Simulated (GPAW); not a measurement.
**Core-hole calculation of the S K edge in CdPS3 (R3)**

Symmetry: R3, No. 146, trigonal system. Conventional cell: a = 6.224 Å, b = 6.224 Å, c = 19.490 Å, α = 90.00°, β = 90.00°, γ = 120.00°. Cd has 6 S at 2.71 to 2.75 Å nearest. Nearest to Cd lie 6 S at 2.71 to 2.73 Å. Nearest to S lie 1 P at 2.02 Å and 2 Cd at 2.71 to 2.75 Å. S has 1 P at 2.05 Å and 2 Cd at 2.71 to 2.73 Å nearest. P has 3 S at 2.02 Å and 1 P at 2.23 Å nearest. Nearest to P lie 3 S at 2.05 Å and 1 P at 2.23 Å. Farther neighbours and most contacts between anions are not listed.

- method: X-ray absorption from dipole matrix elements to empty bands, plane-wave PAW LDA (and 1 further level or step)
- program: GPAW 26.7.0
- settings of one run: absorber element S, edge K, core hole FCH, cutoff 430 eV, 3×3×3 k-mesh, smearing width 0.02 eV, charge keyword 0 e, hole distance 6.224 Å, k mesh spectrum 3×3×3, empty bands 132, core width tabulated 0.59 eV
- cost: 7 runs, 5.1 min in all on 4 MPI ranks of Intel Xeon Platinum 8488C (Sapphire Rapids), shared host (the runs of this entry)
- notes: With each curve scaled to its own mean, the area from −2 to 6 eV with the hole is 7.6 against 7.4, and the centre of weight from −1 to 20 eV moves by -0.1 eV (first and strongest maxima below 20 eV: 1.8 eV (2.44), 3.5 eV (1.29) and 8.8 eV (1.21) without the hole, 1.0 eV (2.77), 7.5 eV (1.17) and 19.5 eV (0.98) with it), while the pattern of peaks shifts by -0.8 eV; the shape changes all the same, by 35 % r.m.s. The holes are only 6.2 Å apart, so the shape is probably not converged with cell size; no larger cell was run here. The mesh is coarse (0.40 Å⁻¹ between points), so small maxima may be mesh ripples. The structure is a published determination, not relaxed.
- absorber and edge: S K, atom 3 of the ground-state input (counted from 1)
- surroundings: 1 P at 2.02 Å (terminal, site symmetry 1)
- highest intensity below 16 eV: 1.0 eV above the zero, height 2.77
- photon energy of the zero, with the added terms: 2457.2 eV (raw 2474.0 eV; LDA puts this hole about 9 eV below PBE, itself good to a few eV)

The S K edge of atom 3, with 1 P at 2.02 Å (terminal, site symmetry 1), has its highest intensity of the first 16 eV at 1.0 eV above the zero, near 2458 eV in photon energy (LDA puts this hole about 9 eV below PBE, itself good to a few eV), 2.8 times the mean level of the first 20 eV (Gaussian full width 0.9 eV up to 4 eV, rising linearly to 3.5 eV at 25 eV). The S K spectra of the 2 sites differ in shape by up to 6 % r.m.s. after the best shift, and their zeros spread over 0.07 eV.

[Hosts, paths, dates, database ids (printed as entryN), source tags and the programs' standing remarks are cut or masked in the printed files.]

[Lists of maxima count a maximum above −3 eV only where it reaches 4 % of the highest in the window and stands out from its surroundings by 2 % of it (1.5 % where it reaches 55 %); shoulders and weaker maxima are passed over, and of the rest the first, up to two pre-edge ones and the few strongest are named.]
